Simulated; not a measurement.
# V_B (0) in a 54-atom cell of BP (F-43m), part 2 of 2

Wanted: the geometry of V_B at charge 0 in BP (F-43m), and the states that it brings. We take a cell of 54 host atoms with 1 B taken out.

Plane-wave PAW DFT, r2SCAN; relaxation and single points of a defect supercell.

So far: Set-up; Relaxation, r2SCAN.

## (3) Levels and charges at this geometry

Level of this step: plane-wave PAW DFT, r2SCAN; single point of a neutral defect supercell on the structure relaxed with r2SCAN; PAW set soft_1.

This run also reports how far each state near the gap is spread, and the spin density at the nuclei.

q0_M3.point/input.yaml reads:

```yaml
crystal:
  checkpoint: "../q0_M3.relax.run"
  host: checkpoint
basis:
  ecutwfc: 500
  xc_grid: 2
hamiltonian:
  xc: r2scan
  pseudopotentials: { kind: paw, paw: { folder: soft_1 } }
kpoints:
  mp_grid: { grid: [2, 2, 2], shift: [0.5, 0.5, 0.5] }
magnetization:
  spin_polarized: true
  initial_magnetization: 3
  spin_locking: { lock_magnetization: hard }
scf:
  occupations: { method: fixed }
  max_iter: 80
output:
  forces: true
  eigenvalues: true
  charged_corrections:
    epsilon: 9.31
    static_epsilon: 9.42
    defect_position: [0.666667, 0.333333, 0.666667]
  eigenstates: { localisation: true }
  populations: true
  efg: {}
checkpoint:
  read: "../q0_M3.relax.run"
  write: "../q0_M3.point.run"
  compress: false
  write_wavefunctions: false
  write_every: 100000
```

The run is started by

```bash
dft run input.yaml --threads 4 --pin off --max-ram 7536MiB --backend cpu --events-out ev --progress --plain --runs-dir out
```

Numbers of over 12 decimals in the logs are rounded to 6 here.

The log of the run:

```text
[...]
Warning: the atoms were moved onto the symmetric positions of the space group found under crystal.symmetry.tolerance 1.0e-5 (fractional; [...]
[...]
Warning: checkpoint.read: the run can stay near the saved state's solution: 39 site(s) moved relative to the saved geometry (max |Δs| = 5.520e-6 fractional); [...]
crystal.checkpoint: the structure is that of <dir>, a `relax` run, at its step 6: its result, under r2scan at a charge of 0 e; 53 atoms read, 0 with a starting moment; crystal.structure_sha256 for this input is
[...]
Crystal: 53 atoms, lattice volume = 630.129 Å³
Basis set: ecut = 500 eV, 16049 PW (Γ), exchange–correlation on 144×144×144 points (8 copies of the dense FFT grid, shifted against one another)
Bands: 161, of which v1, the nominal top of the filled ones, is band 107 counted from 1 (106 counted from 0)
Symmetry: 6 space group operations
[...]
k-points: 2 of 8 (time reversal used)
[...]
Starting moments: Σ|m| = 3 μB on 53 of 53 sites; this step starts from the density that it was given
[...]
SCF iter   1: F=—  HF=-24589.538974 eV  |F-HF|=—  |Δ(HF+E_count)|=         —  Δρ=1.01e-6 (↑1.01e-6 ↓1.01e-6)  dr2=1.33e-8  dr2_τ=5.23e-9  dr2_m=2.87e-9  M=3.000 μB ∫|m|=3.099 μB  β_m=1.20  ethr=1.43e-7  ⟨swp⟩=5.0  Hψ=4343  notcnv=0  defer=204
eigensolver tolerance schedule: the retry pair's looser diagonalisation over-reported the residual by 22965.67 of it (diagonalisation noise at an unbounded share of the residual, at the tolerance the schedule requests for it); [...]
[...]
SCF iter   2: F=—  HF=-24589.538749 eV  |F-HF|=—  |Δ(HF+E_count)|=   2.25e-4  Δρ=5.81e-7 (↑5.50e-7 ↓5.81e-7)  dr2=6.24e-9  dr2_τ=2.89e-11  dr2_m=1.51e-10  M=3.000 μB ∫|m|=3.099 μB  β_m=1.20  ethr=6.22e-12  ⟨swp⟩=15.5  Hψ=5709  notcnv=0  κ⁻¹=1.0e0(r=1)
SCF iter   3: F=-24589.538749 eV  HF=-24589.538749 eV  |F-HF|=1.87e-9  |Δ(HF+E_count)|=   2.00e-9  Δρ=4.16e-7 (↑4.06e-7 ↓4.16e-7)  dr2=3.52e-9  dr2_τ=9.62e-12  dr2_m=1.10e-11  M=3.000 μB ∫|m|=3.099 μB  ethr=2.93e-12  ⟨swp⟩=1.0  Hψ=1136  notcnv=0
SCF 1 converged in 3 iterations: F = -24589.538749 eV  dr2 = 3.52e-9
[...]
this state was not tested for a lower state beside it, because the mixer in use, unlike msr1, does not test its closes by its own steps (another_mixer; see scf.mixing.algorithm and scf.lower_state_search)
SCF converged after 3 iterations
Magnetization: 3.0000 μB (108.0000 up, 105.0000 down)
Absolute magnetization: 3.1013 μB (∫|ρ↑−ρ↓|, with the PAW one-centre terms)
[...]
Per-site moments (μB) at R_I (Å): [(0.000494337, 0.809802), (0.034698, 0.810035), (0.000406994, 0.809821), [... 50 left out ...]
Free energy (F): -24589.538749 eV
[...]
Internal energy: -24589.538749 eV  (E = F + TS)
E sigma→0 (E₀):  -24589.538749 eV
Fermi energy:    9.205642 (↑ 9.362052, ↓ 8.532748) eV
[...]
--- Forces (eV/Å), atoms counted from 1 ---
  atom   1  B     -0.00001686     0.00002708    -0.00001686
  atom   2  P     -0.00007003    -0.00086927    -0.00007003
  [... 19 atoms left out ...]
  atom  22  P      0.00092250     0.00092250     0.00092250
  [... 1 atom left out ...]
  atom  24  P     -0.00051217    -0.00051217     0.00068649
  atom  25  B     -0.00064640     0.00038382     0.00065954
  [... 2 atoms left out ...]
  atom  28  P     -0.00051217     0.00068649    -0.00051217
  atom  29  B     -0.00064927     0.00051417     0.00051417
  [... 5 atoms left out ...]
  atom  35  B     -0.00064640     0.00065954     0.00038382
  [... 1 atom left out ...]
  atom  37  B      0.00038382    -0.00064640     0.00065954
  [... 2 atoms left out ...]
  atom  40  P      0.00068649    -0.00051217    -0.00051217
  atom  41  B      0.00051417    -0.00064927     0.00051417
  [... 3 atoms left out ...]
  atom  45  B      0.00051417     0.00051417    -0.00064927
  [... 8 atoms left out ...]
  max |Σ_I F_I| component: 6.56e-4 eV/Å
--- PAW observables at the nuclei: V_zz in 10²¹ V/m², potentials from the cell's mean, atoms counted from 1 ---
  [... 42 lines on atoms farther from the defect left out ...]
  atom  22  P  V_zz =    +1.559048   η = 0.0000   by run symmetry: allowed
            electrostatic potential = -1495.150883 V   contact ρ = 16087.290328 e/Å³   contact ρ_s (e/Å³): all electrons +3.179212, valence +2.998621
  [... 2 lines on atoms farther from the defect left out ...]
  atom  24  P  V_zz =    +1.830786   η = 0.1787   by run symmetry: allowed
[...]
atom  25  B  V_zz =    +0.124969   η = 0.7490   by run symmetry: allowed
[...]
atom  28  P  V_zz =    +1.830786   η = 0.1787   by run symmetry: allowed
[...]
atom  29  B  V_zz =    +0.199914   η = 0.1910   by run symmetry: allowed
[...]
atom  35  B  V_zz =    +0.124969   η = 0.7490   by run symmetry: allowed
[...]
atom  37  B  V_zz =    +0.124969   η = 0.7490   by run symmetry: allowed
[...]
atom  40  P  V_zz =    +1.830786   η = 0.1787   by run symmetry: allowed
[...]
atom  41  B  V_zz =    +0.199914   η = 0.1910   by run symmetry: allowed
[...]
atom  45  B  V_zz =    +0.199914   η = 0.1910   by run symmetry: allowed
[...]
--- Band table (eV) ---
[...]
[... further k-points left out ...]
--- Löwdin populations: 53 sites ---
  site symbol       q [e]    m [muB]
     0      B      3.6339    -0.0000
     1      P      4.2846     0.0661
  [... 19 atoms left out ...]
    21      P      4.5215     0.5295
  [... 1 atom left out ...]
    23      P      4.5068     0.5547
    24      B      3.6308     0.0180
  [... 2 atoms left out ...]
    27      P      4.5068     0.5547
    28      B      3.6286     0.0229
  [... 5 atoms left out ...]
    34      B      3.6308     0.0180
  [... 1 atom left out ...]
    36      B      3.6308     0.0180
  [... 2 atoms left out ...]
    39      P      4.5068     0.5547
    40      B      3.6286     0.0229
  [... 3 atoms left out ...]
    44      B      3.6286     0.0229
  [... 8 atoms left out ...]
  spilling = 0.008361 (of n_electrons = 213.000000)
```

It took 48 s on 4 threads of Arm Neoverse V1, shared host; peak memory 2.7 GiB; 3 min of CPU time.

Reading the cycles: dr2 is the Hartree energy of the density residual (eV), the measure of convergence; HF is the Harris–Foulkes estimate of the energy, which meets the free energy F at convergence.

States next to the filling edge at the first k-point, on the run's own zero (eigenstates.tsv). The participation number counts the atoms that a state is spread over, of 53; bands count from 0.

```
spin  band  energy (eV)  occupation  participation  largest share on  share
down    99        7.511        1.00           45.9                B5   0.03
down   100        7.769        1.00           46.7               P22   0.03
down   101        7.769        1.00           46.7               P22   0.03
down   102        7.872        1.00           45.3               P47   0.03
down   103        8.533        1.00           45.2               B19   0.03
down   104        8.533        1.00           45.2               B33   0.03
down   105        9.682        0.00            6.5               P22   0.36
down   106       10.285        0.00            8.8               P28   0.29
down   107       10.285        0.00            8.8               P24   0.26
down   108       11.025        0.00           50.2               P40   0.04
down   109       11.025        0.00           50.2               P28   0.04
  up   102        7.762        1.00           39.8               P22   0.06
  up   103        8.349        1.00           36.3               P28   0.08
  up   104        8.349        1.00           36.3               P24   0.07
  up   105        8.749        1.00            8.4               P22   0.31
  up   106        9.362        1.00           14.2               P40   0.20
  up   107        9.362        1.00           14.2               P28   0.18
  up   108       10.950        0.00           52.0               P12   0.02
  up   109       10.950        0.00           52.0               P44   0.03
  up   110       10.953        0.00           51.6                P8   0.03
  up   111       11.245        0.00           48.0               P36   0.03
  up   112       11.245        0.00           48.0               P51   0.03
```

Under r2SCAN at the first k-point of a 2×2×2 shifted mesh, the highest filled state is spin up, spread over 14 of 53 atoms, and the lowest empty one, 0.32 eV above it, is spin down, spread over 7 of 53 atoms.

Valence electrons by atom (Löwdin), nearest atoms first, with the excess over far atoms of the same element, which can also hold differences between inequivalent host sites (the log counts sites from 0):

```csv
atom,distance from the centre (Å),electrons,excess
P22,1.99,4.521,0.230
P24,2.00,4.507,0.215
P28,2.00,4.507,0.215
P40,2.01,4.507,0.215
B29,3.20,3.629,-0.006
B25,3.20,3.631,-0.004
B41,3.20,3.629,-0.006
B35,3.20,3.631,-0.004
```

The largest moments in the atoms' spheres: P40 0.19, P24 0.19, P28 0.19, P22 0.19, P20 0.04, P4 0.04 μB.

Isotropic hyperfine couplings from the contact spin densities (Fermi contact term with core polarisation, no dipolar part), the largest:

```csv
atom,isotope,distance from the centre (Å),contact spin density (e/Å³),A (MHz)
P22,31P,1.99,3.18,284.4
P24,31P,2.00,3.07,275.0
P28,31P,2.00,3.07,275.0
P40,31P,2.01,3.07,275.0
P2,31P,4.94,0.644,57.6
P16,31P,4.94,0.644,57.6
P32,31P,4.94,0.644,57.6
P4,31P,4.94,0.632,56.6
P20,31P,4.94,0.632,56.6
P34,31P,4.94,0.632,56.6
```

From the caveats of place-levels on the r2SCAN run of this state at a 2×2×2 shifted mesh, each cut to its opening words:

- charge 0 (3 μB): its moments are held at its close (magnetization.spin_locking), by a field of 0.043 eV a Bohr magneton, and its energy and levels are of the state that this [...]
- charge 0 (3 μB): flagged: stability check not made

## (4) Summary of results

```yaml
charge: 0
total_moment: 3.00 μB, locked in the input
energy_over_the_lowest_state_of_this_charge_uncorrected: 0.34 eV
energy_gained_in_the_first_finished_relaxation_of_this_state_as_set_up: 1.25 eV, from the randomly displaced start
largest_displacement_from_the_ideal_sites: 0.04 Å
atoms_nearest_to_the_centre: P 1.99, P 2.00, P 2.00, P 2.01, B 3.20, B 3.20, B 3.20, B 3.20, B 3.20, B 3.20, B 3.20, B 3.21, B 3.21, B 3.21 Å
highest_filled_state_at_the_first_k_point: spin up, spread over 14 of 53 atoms
lowest_empty_state_at_the_first_k_point: 0.32 eV above it, spin down, spread over 7 of 53 atoms
largest_contact_hyperfine_coupling: 284 MHz (31P, P22)
```

What this shows: At charge 0 the cell relaxes by 1.25 eV from its start (a figure that depends in part on that start) in its first finished relaxation; after the last one (r2SCAN) atoms stand up to 0.04 Å from the ideal sites; at the first k-point the highest filled state is spread over 14 of 53 atoms and the lowest empty one lies 0.32 eV above it. place-levels (r2SCAN) holds charge 0 at 1 μB (lowest) and 3 μB (0.34 eV over the lowest), and puts (+1/0) at 0.25 eV and (0/−1) at 0.71 eV above the valence top, with a gap of 1.41 eV. Another run of this charge, with another spin or start, lies 0.34 eV lower under r2SCAN at a 2×2×2 shifted mesh, so this is not the ground state. The energy fell by 1.248 eV from the randomly displaced start; against the sites as typed, P40 ends farthest off, by 0.04 Å, once the mean shift is taken out. Limits: r2SCAN makes the gap too small and tends to spread out bound carriers.

[Logs are printed without paths, hosts, clocks, repeated set-up lines and the standing remarks that a program may print on its own settings, such as how far it seeks lower states.]

[Hosts, paths, dates, database ids (printed as entryN), source tags and the programs' standing remarks are cut or masked in the printed files.]

[A defect's name tells the site on which it was built; relaxed atoms can leave that site.]

[For some hosts the program warned that the k-mesh of the response run may be too coarse for force constants and the static dielectric constant; such warnings are not shown here.]
